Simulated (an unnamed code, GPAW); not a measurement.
# MoS3 (model structure): convergence and level of theory in optics

Settings are changed, step by step, from a base run on MoS3 (model structure). The cell was made here by substitution or stacking, whether or not such a phase is known. It was built so: All O replaced by S and W replaced by Mo in the Pm-3m structure of WO3. The cell is first relaxed with the unnamed code.

Calculated with GPAW 26.7.0; DFT, PBE, plane-wave PAW (GPAW data sets), scalar-relativistic, RPA, optical limit.

### Step 1. The starting structure

It takes space group Pm-3m (No. 221, cubic). The conventional cell has a = 4.843 Å, b = 4.843 Å, c = 4.843 Å, α = 90.00°, β = 90.00°, γ = 90.00°. Mo has 6 S at 2.42 Å nearest. Nearest to S lie 2 Mo at 2.42 Å. All O replaced by S and W replaced by Mo in the Pm-3m structure of WO3. Farther neighbours and most contacts between anions are not listed.

### Step 2. Relaxation

The structure was built or cut out here, so it is relaxed before any spectrum is computed.

This step: DFT, PBE, plane-wave PAW, default files, scalar-relativistic, relaxation (unnamed code).

Contents of input.yaml:

```yaml
crystal:
  lattice:
    - [4.84339554, 0.0, 0.0]
    - [0.0, 4.84339554, 0.0]
    - [0.0, 0.0, 4.84339554]
  atoms:
    - { symbol: Mo, position: [0.0, 0.0, 0.0] }
    - { symbol: S, position: [0.5, 0.0, 0.0] }
    - { symbol: S, position: [0.0, 0.5, 0.0] }
    - { symbol: S, position: [0.0, 0.0, 0.5] }
kpoints:
  mp_grid: { grid: [5, 5, 5] }
scf:
  occupations: { method: fermi_dirac, width: 0.05 }
hamiltonian:
  xc: pbe
output:
  forces: true
  stress: true
relax:
  f_tol: 0.02
  max_steps: 50
  cell: {}
```

Command:

```
$ dft run input.yaml --threads 1 --pin off --max-ram 4096MiB --backend cpu --events-out ev --progress --plain --runs-dir out
```

Numbers of over 12 decimals in the logs are rounded to 6 here.

Output:

```text
Engine: dft, aarch64-unknown-linux-gnu
Pseudopotentials: kind: paw
Pseudopotential: Mo, paw, valence charge 14, recommended cutoff 420 eV (normal), Mo.paw
Pseudopotential: S, paw, valence charge 6, recommended cutoff 420 eV (normal), S.paw
Functional definition: PBE
  parameter kappa = 0.804
  parameter beta = 0.066725
  exchange = pbe_x(kappa = kappa, mu = beta*pi^2/3)
[...]
F+E_penalty+E_count = -7662.13628828 eV   max|allowed force component| = 1.952e-30 eV/Å   (the final SCF, on the basis selected at the relaxed cell)
  cell:  # Å, volume = 102.9087 Å³
    - [4.686163, 0, 0]
    - [0, 4.686163, 0.0]
    - [0, 0.0, 4.686163]
  atoms:
    - { symbol: Mo, position: [0, 0, 0] }
    - { symbol: S, position: [0.5, 0, 0] }
    - { symbol: S, position: [0, 0.5, 0] }
    - { symbol: S, position: [0, 0, 0.5] }
[key lines of the parts left out:]
SCF converged after 6 iterations
Free energy (F): -7662.136288 eV
Fermi energy:    5.096784 eV
P = ⅓ Tr σ = -0.0094 GPa (-0.094 kbar)
```

Wall time 8.8 s (1 thread of Arm Neoverse V1, shared host); peak memory 0.34 GiB.

Relaxation path:

| step | energy less that of the first step (eV) | largest force component (eV/Å) | pressure (GPa) | volume (Å³) |
| --- | --- | --- | --- | --- |
| 1 | 0.0000 | 0.0000 | -6.70 | 113.62 |
| 2 | -0.2345 | 0.0000 | 1.87 | 100.76 |
| 3 | -0.2462 | 0.0000 | -0.33 | 103.30 |
| 4 | -0.2466 | 0.0000 | -0.01 | 102.91 |
| 5* | -0.2460 | 0.0000 | -0.01 | 102.91 |

Relaxation steps marked * repeat the geometry before them on a plane-wave basis chosen anew for their cell, so energy and pressure can jump there.

Forces are held to the 48 operations that the run works with; a distortion that breaks them can't arise in this run.

```csv
"conventional cell, symmetrised",before,after,change
a (Å),4.843,4.686,-3.2 %
b (Å),4.843,4.686,-3.2 %
c (Å),4.843,4.686,-3.2 %
volume (Å³/atom),28.40,25.73,-9.4 %
```

The relaxed structure:

```xyz
4
Lattice="4.6862 0.0000 0.0000 0.0000 4.6862 0.0000 0.0000 0.0000 4.6862" Properties=species:S:1:pos:R:3 pbc="T T T"
Mo    0.0000    0.0000    0.0000
S     2.3431    0.0000    0.0000
S     0.0000    2.3431    0.0000
S     0.0000    0.0000    2.3431
```

The relaxation ends with a pressure of -0.01 GPa.

### Step 3. Ground state

The self-consistent density comes first; it also tells whether there is a gap, which decides the occupations and the need for a Drude term.

This step: DFT, PBE, plane-wave PAW (GPAW data sets), scalar-relativistic, ground state (GPAW 26.7.0).

Contents of gs.py:

```python
from ase import Atoms
from ase.dft.bandgap import bandgap
from gpaw import GPAW, PW, FermiDirac

atoms = Atoms(['Mo', 'S', 'S', 'S'],
              cell=[[4.686162756700, 0.000000000000, 0.000000000000],
                    [0.000000000000, 4.686162756700, 0.000000000000],
                    [0.000000000000, 0.000000000000, 4.686162756700]],
              scaled_positions=[[1.000000000000, 0.000000000000, 1.000000000000],
                                [0.500000000000, 1.000000000000, 1.000000000000],
                                [0.000000000000, 0.500000000000, 1.000000000000],
                                [0.000000000000, 0.000000000000, 0.500000000000]],
              pbc=[True, True, True])
atoms.calc = GPAW(mode=PW(500), xc='PBE', kpts={'size': (5, 5, 5), 'gamma': True},
                  occupations=FermiDirac(0.05), maxiter=150, txt='gs.txt')
print('energy (eV)', atoms.get_potential_energy())
print('Fermi level (eV)', atoms.calc.get_fermi_level())
print('valence electrons', atoms.calc.get_number_of_electrons())
print('gap (eV)', bandgap(atoms.calc, output=None)[0])
print('direct gap (eV)', bandgap(atoms.calc, direct=True, output=None)[0])
atoms.calc.write('gs.gpw')
```

Command:

```
$ OMP_NUM_THREADS=1 python gs.py
```

Output:

```text
__  _  _
 | _ |_)|_||  |
 |__||  | ||/\| - 26.7.0

Versions:
  Python: 3.12.14
  ASE:    3.29.0
  Numpy:  2.5.5
  Scipy:  1.18.1
  Libxc:  7.0.0

Input parameters:
  mode=PW(ecut=500.0),
  kpts=MonkhorstPack(size=(5, 5, 5), gamma=True),
  maxiter=150,
  occupations=Occupations(name='fermi-dirac', width=0.05, fixmagmom=False),
  xc=XC(name='PBE')

Diagonalizing LCAO Hamiltonian
Converting LCAO to pw mode
[...]
| band index |      eig [eV] | occ [0-2] |
|          0 |       -58.797 |     2.000 |
|        ... |               |           |
|         11 |         1.748 |     2.000 |
|         12 |         1.748 |     2.000 |
[...]
|         22 |        10.330 |     0.000 |
|         23 |        10.945 |     0.000 |

No gap
No difference between direct/indirect transitions

--- standard output ---
energy (eV) -23.426100
Fermi level (eV) 3.543542
valence electrons 32.0
gap (eV) 0.0
direct gap (eV) 0.0
[key lines of the parts left out:]
Converged in 11 steps
Free energy:     -23.458583
dipole moment: (-47.691865, -47.691865, -47.691865)  # |e|*Ang
```

Read-outs, printed or worked out from the files:

* energy: -23.43 eV
* Fermi energy: 3.544 eV
* electrons: 32

There are states at the Fermi level within the smearing, so the occupations stay smeared and the carriers get a Drude term.

### Step 4. Bands for the response

The response needs many more empty bands than the density does.

This step: DFT, PBE, plane-wave PAW (GPAW data sets), scalar-relativistic, bands at fixed density (GPAW 26.7.0).

Contents of nscf.py:

```python
from ase.dft.bandgap import bandgap
from gpaw import GPAW, FermiDirac

calc = GPAW('gs.gpw').fixed_density(kpts={'size': (7, 7, 7), 'gamma': True}, nbands=71, convergence={'bands': 65},
                                    occupations=FermiDirac(0.05), txt='nscf.txt')
print('gap (eV)', bandgap(calc, output=None)[0])
print('direct gap (eV)', bandgap(calc, direct=True, output=None)[0])
print('top band over the Fermi level (eV)', min(calc.get_eigenvalues(kpt=k)[64] for k in range(len(calc.get_ibz_k_points()))) - calc.get_fermi_level())
calc.write('full.gpw', mode='all')
```

Command:

```
$ OMP_NUM_THREADS=1 python nscf.py
```

Output:

```text
Diagonalizing LCAO Hamiltonian
Converting LCAO to pw mode
convergence criteria:
- Maximum integral of absolute [eigenst]ate change: 4e-08 eV^2 / valence electron
maximum number of iterations: 150

SCF iterations
|iter     |      energy | eigst |  dens |
|iter:   1||             | +3.62 |       |
|iter:   2||             | +2.39 |       |
|iter:   3||             | +1.33 |       |
[...]
|iter:  23||             | -6.80 |       |
|iter:  24||             | -7.24 |       |
|iter:  25||             | -7.57c|       |
SCF steps: 25
  __  _  _
 | _ |_)|_||  |
 |__||  | ||/\| - 26.7.0

Versions:
  Python: 3.12.14
  ASE:    3.29.0
  Numpy:  2.5.5
  Scipy:  1.18.1
  Libxc:  7.0.0

Input parameters:
  mode=PW(ecut=500.0),
  convergence={'bands': 65},
  gpts=array([25, 25, 25]),
  kpts=MonkhorstPack(size=(7, 7, 7), gamma=True),
  maxiter=150,
  nbands=71,
  occupations=Occupations(name='fermi-dirac', width=0.05, fixmagmom=False),
  parallel={},
  xc=XC(name='PBE')

--- standard output ---
gap (eV) 0.0
direct gap (eV) 0.0
top band over the Fermi level (eV) 28.629247
```

### Step 5. Dielectric function, RPA

Local fields let the induced charge screen the field inside the cell, which as a rule lowers ε, most along directions where the density is uneven.

This step: DFT, PBE, plane-wave PAW (GPAW data sets), scalar-relativistic, RPA, optical limit (GPAW 26.7.0).

Contents of df.py:

```python
from gpaw.response.df import DielectricFunction

df = DielectricFunction('full.gpw', frequencies={'type': 'nonlinear', 'domega0': 0.03, 'omega2': 8},
                        ecut=60,
                        eta=0.15,
                        nbands=65,
                        rate=0.1,
                        txt='df.txt')
for direction in ['x']:
    df.get_dielectric_function(xc='RPA', direction=direction, filename=f'df_{direction}.csv')
```

Command:

```
$ OMP_NUM_THREADS=1 python df.py
```

Output:

```text
Using integrator: PointIntegrator
NonLinearFrequencyDescriptor(from 0.000 to 93.938 eV, 535 points)
Nonperiodic BCs:  [False False False]
Using integrator: PointIntegrator
NonLinearFrequencyDescriptor(from 0.000 to 93.938 eV, 535 points)
Nonperiodic BCs:  [False False False]
Using integrator: PointIntegrator

Calculating chi0 body with:
    Ground state adapter containing:
    Number of spins: 1
    Number of kpoints: 343
    Number of irreducible kpoints: 20
    Number of completely occupied states: 13
    Number of partially occupied states: 21

[...]
Integral kind: spectral function wings

Calculating drude chi0 with:
    Number of frequency points:535
    Plasma frequency decay rate: 0.1 eV

    Ground state adapter containing:
    Number of spins: 1
    Number of kpoints: 343
    Number of irreducible kpoints: 20
    Number of completely occupied states: 13
    Number of partially occupied states: 21

Symmetries of q_c:
    Direct symmetries (Uq -> q): 48
    Indirect symmetries (TUq -> q): 0
In total 48 allowed symmetries.

20 groups of equivalent kpoints. 94.169096% reduction.

Integral kind: intraband
Plasma frequency:
[[1.55-0.j 0.  -0.j 0.  +0.j]
 [0.  +0.j 1.55-0.j 0.  +0.j]
 [0.  +0.j 0.  +0.j 1.55-0.j]]
```

The Im ε, E ∥ x has structure finer than the step of the table below, so its rows give means over 0.5 eV, whole bins alone (the curve runs from 0.305 to 21.9 eV). Peaks (eV: height): 1.21: 37.7.

Sum at mesh points, not converged in k. Table of Im ε, E ∥ x by photon energy; means over each step:

```
photon energy (eV)  Im ε, E ∥ x
               1.0         24.0
               1.5         22.3
               2.0         6.54
               2.5         3.00
               3.0         4.43
               3.5         4.19
               4.0         6.14
               4.5         4.64
               5.0         3.51
               5.5         2.15
               6.0         2.67
               6.5         2.09
               7.0         1.31
               7.5         1.56
               8.0         1.59
               8.5         1.53
               9.0         2.54
               9.5         2.22
              10.0         2.50
              10.5         1.89
              11.0         1.81
              11.5         1.52
              12.0         1.38
              12.5         1.06
              13.0        0.989
              13.5         1.08
              14.0         1.22
              14.5         1.06
              15.0         1.08
              15.5         1.06
              16.0         1.11
              16.5         1.11
              17.0        0.953
              17.5        0.867
              18.0        0.868
              18.5        0.851
              19.0        0.906
              19.5        0.784
              20.0        0.677
              20.5        0.568
              21.0        0.548
              21.5        0.522
```

### Step 6. ALDA kernel

ALDA on top of RPA lets exchange and correlation respond too.

This step: DFT, PBE, plane-wave PAW (GPAW data sets), scalar-relativistic, linear-response TDDFT with the ALDA kernel, optical limit (GPAW 26.7.0).

df.py: that of step 5 with these lines changed.

```diff
@@ -9,2 +9,2 @@
 for direction in ['x']:
-    df.get_dielectric_function(xc='RPA', direction=direction, filename=f'df_{direction}.csv')
+    df.get_dielectric_function(xc='ALDA', direction=direction, filename=f'df_{direction}.csv')
```

Command:

```
$ OMP_NUM_THREADS=1 python df.py
```

Output:

```text
Using integrator: PointIntegrator
NonLinearFrequencyDescriptor(from 0.000 to 93.938 eV, 535 points)
Nonperiodic BCs:  [False False False]
Using integrator: PointIntegrator
NonLinearFrequencyDescriptor(from 0.000 to 93.938 eV, 535 points)
Nonperiodic BCs:  [False False False]
Using integrator: PointIntegrator

Calculating chi0 body with:
    Ground state adapter containing:
    Number of spins: 1
    Number of kpoints: 343
    Number of irreducible kpoints: 20
    Number of completely occupied states: 13
    Number of partially occupied states: 21

[...]
Integral kind: spectral function wings

Calculating drude chi0 with:
    Number of frequency points:535
    Plasma frequency decay rate: 0.1 eV

    Ground state adapter containing:
    Number of spins: 1
    Number of kpoints: 343
    Number of irreducible kpoints: 20
    Number of completely occupied states: 13
    Number of partially occupied states: 21

Symmetries of q_c:
    Direct symmetries (Uq -> q): 48
    Indirect symmetries (TUq -> q): 0
In total 48 allowed symmetries.

20 groups of equivalent kpoints. 94.169096% reduction.

Integral kind: intraband
Plasma frequency:
[[1.55-0.j 0.  -0.j 0.  +0.j]
 [0.  +0.j 1.55-0.j 0.  +0.j]
 [0.  +0.j 0.  +0.j 1.55-0.j]]
```

The Im ε has structure finer than the step of the table below, so its rows give means over 0.5 eV, whole bins alone (the curve runs from 0.305 to 21.9 eV). Peaks (eV: height): base run 1.21: 37.7; ALDA kernel 1.21: 38.2.

The runs together. Table of Im ε by photon energy; means over each step:

```
photon energy (eV)  base run  ALDA kernel
               1.0      24.0         24.3
               1.5      22.3         22.6
               2.0      6.54         6.57
               2.5      3.00         3.05
               3.0      4.43         4.53
               3.5      4.19         4.26
               4.0      6.14         6.17
               4.5      4.64         4.66
               5.0      3.51         3.48
               5.5      2.15         2.15
               6.0      2.67         2.69
               6.5      2.09         2.10
               7.0      1.31         1.39
               7.5      1.56         1.69
               8.0      1.59         1.83
               8.5      1.53         1.79
               9.0      2.54         2.82
               9.5      2.22         2.32
              10.0      2.50         2.59
              10.5      1.89         1.97
              11.0      1.81         1.97
              11.5      1.52         1.55
              12.0      1.38         1.39
              12.5      1.06         1.13
              13.0     0.989         1.10
              13.5      1.08         1.31
              14.0      1.22         1.33
              14.5      1.06         1.14
              15.0      1.08         1.16
              15.5      1.06         1.17
              16.0      1.11         1.21
              16.5      1.11         1.21
              17.0     0.953         1.03
              17.5     0.867        0.948
              18.0     0.868        0.951
              18.5     0.851        0.887
              19.0     0.906        0.853
              19.5     0.784        0.692
              20.0     0.677        0.603
              20.5     0.568        0.528
              21.0     0.548        0.508
              21.5     0.522        0.471
```

### Step 7. What came out

In words: The carriers' damping of 0.1 eV is typed, not computed; it shapes the response at the lowest energies. The run has no spin polarisation; magnetic order or correlation, untested here, could change the spectrum. In this version of GPAW the matrix elements of the optical limit are incomplete, which can lower ε − 1 by up to a tenth where first-row anions or d states rule, and shift it by more in d metals. GPAW's carrier term has the form −ωp²/(ω + i·rate)², which damps like twice the rate and fails at low energy, so the curves leave the lowest energies out. In the base run the sum runs over mesh points 0.19 Å⁻¹ apart with no interpolation, so peaks are partly noise of the mesh, and the Drude plasma energy, a sum over the Fermi surface, isn't converged.

[Machine, clock and banner lines and Python warnings are left out of the logs.]

[Logs are printed without paths, hosts, clocks, repeated set-up lines and the standing remarks that a program may print on its own settings, such as how far it seeks lower states.]

[Hosts, paths, dates, database ids (printed as entryN), source tags and the programs' standing remarks are cut or masked in the printed files.]
